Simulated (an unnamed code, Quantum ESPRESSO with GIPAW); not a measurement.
# Working through the 19F shielding tensor of InF3

A GIPAW calculation (PBEsol, plane-wave PAW, Quantum ESPRESSO with GIPAW in a patched development version; no macroscopic shape term) gives this shielding tensor, in ppm and Cartesian axes, for one F site of InF3 (atom 3; bound to In2; site symmetry 2):

```
    356.16      -22.02       37.55
    -22.02      330.73      -21.68
     38.30      -22.11      340.57
```

The cell is the R-3c form of a database entry, atoms relaxed, static and at 0 K, with no spin-orbit coupling beside its heavy atoms.

To turn shieldings into shifts, lines fitted to measured solids are used. 19F: δ = (89.4 − σ) / 1.274, zero at CFCl3, fitted to 13 measured values, from BaF2, BaLiF3, CdF2, K3YF6, KF, LiF, MgF2, NaF and YF3 and others, with a scatter of 6.7 ppm r.m.s. (this compound left out) (CaF2, LaF3 and ScF3 fall off this line, as semilocal functionals put their cations' empty d or f shells too low, and are left out), on σ without the shape term. Kinds of site that fitted badly were split off after the misses were seen, so the scatter is that of the points kept.

**Task.** Find the isotropic shielding, the principal values, span and skew, and the reduced anisotropy and asymmetry, and turn them into shifts.

1. The isotropic value is a third of the trace: (356.16 + 330.73 + 340.57) / 3 = 342.5 ppm.

2. Line positions depend to first order on the symmetric part alone, (σ + σᵀ)/2. The antisymmetric part, at most 0.4 ppm here, drops out. Less the isotropic value, the symmetric part is

```
     13.67      -22.02       37.92
    -22.02      -11.76      -21.90
     37.92      -21.90       -1.92
```

3. For this traceless matrix D, let p = tr(D²)/6 = 855.7 and q = det(D)/2 = 24081. With φ = arccos(q / p^(3/2)) / 3 = 5.28°, the eigenvalues are 2√p cos(φ + 120°·m): 58.3, -24.5 and -33.8. So σ11 = 308.7, σ22 = 318.0 and σ33 = 400.7 ppm.

4. Span Ω = σ33 − σ11 = 92.0 ppm. Skew κ = 3(σ_iso − σ22)/Ω = 0.80.

5. In the Haeberlen order, zz is the value farthest from σ_iso (400.7), yy the nearest (318.0). The reduced anisotropy is σ_zz − σ_iso = 58.3 ppm and η = (σ_yy − σ_xx)/(σ_zz − σ_iso) = 0.16.

6. On the shift scale δ = (89.4 − σ) / 1.274: δ_iso = -198.7 ppm, δ11 = -172.2, δ22 = -179.5, δ33 = -244.5 ppm. From the shielding alone, a static powder pattern of a rigid site has its edges at δ11 and δ33 and its peak at δ22; dipolar couplings among these abundant spins would blur it. The line's scatter, 6.7 ppm, is the least error to expect on δ_iso. The slope was fitted to isotropic values, so its use on principal values is an assumption.

Wall times in the study that this comes from, which may hold more runs than are used here (PBEsol, InF3, 8 atoms, k-mesh 5×5×5, cutoff 55 Ry), all on 4 MPI ranks of Arm Neoverse V2, shared host:

| program | run | wall time |
| --- | --- | --- |
| Quantum ESPRESSO | SCF | 35 s |
| Quantum ESPRESSO's gipaw.x | NMR shieldings | 11 min |

Each time is that of one step. Some steps read the files of earlier runs, which need not all be listed here.

[Banner, clock, file and message-heading lines were taken out of the pw.x and gipaw.x logs.]

[Logs are printed without paths, hosts, clocks, repeated set-up lines and the standing remarks that a program may print on its own settings, such as how far it seeks lower states.]

[Hosts, paths, dates, database ids (printed as entryN), source tags and the programs' standing remarks are cut or masked in the printed files.]

[This study's Quantum ESPRESSO runs used a patched development version (8.0dev).]
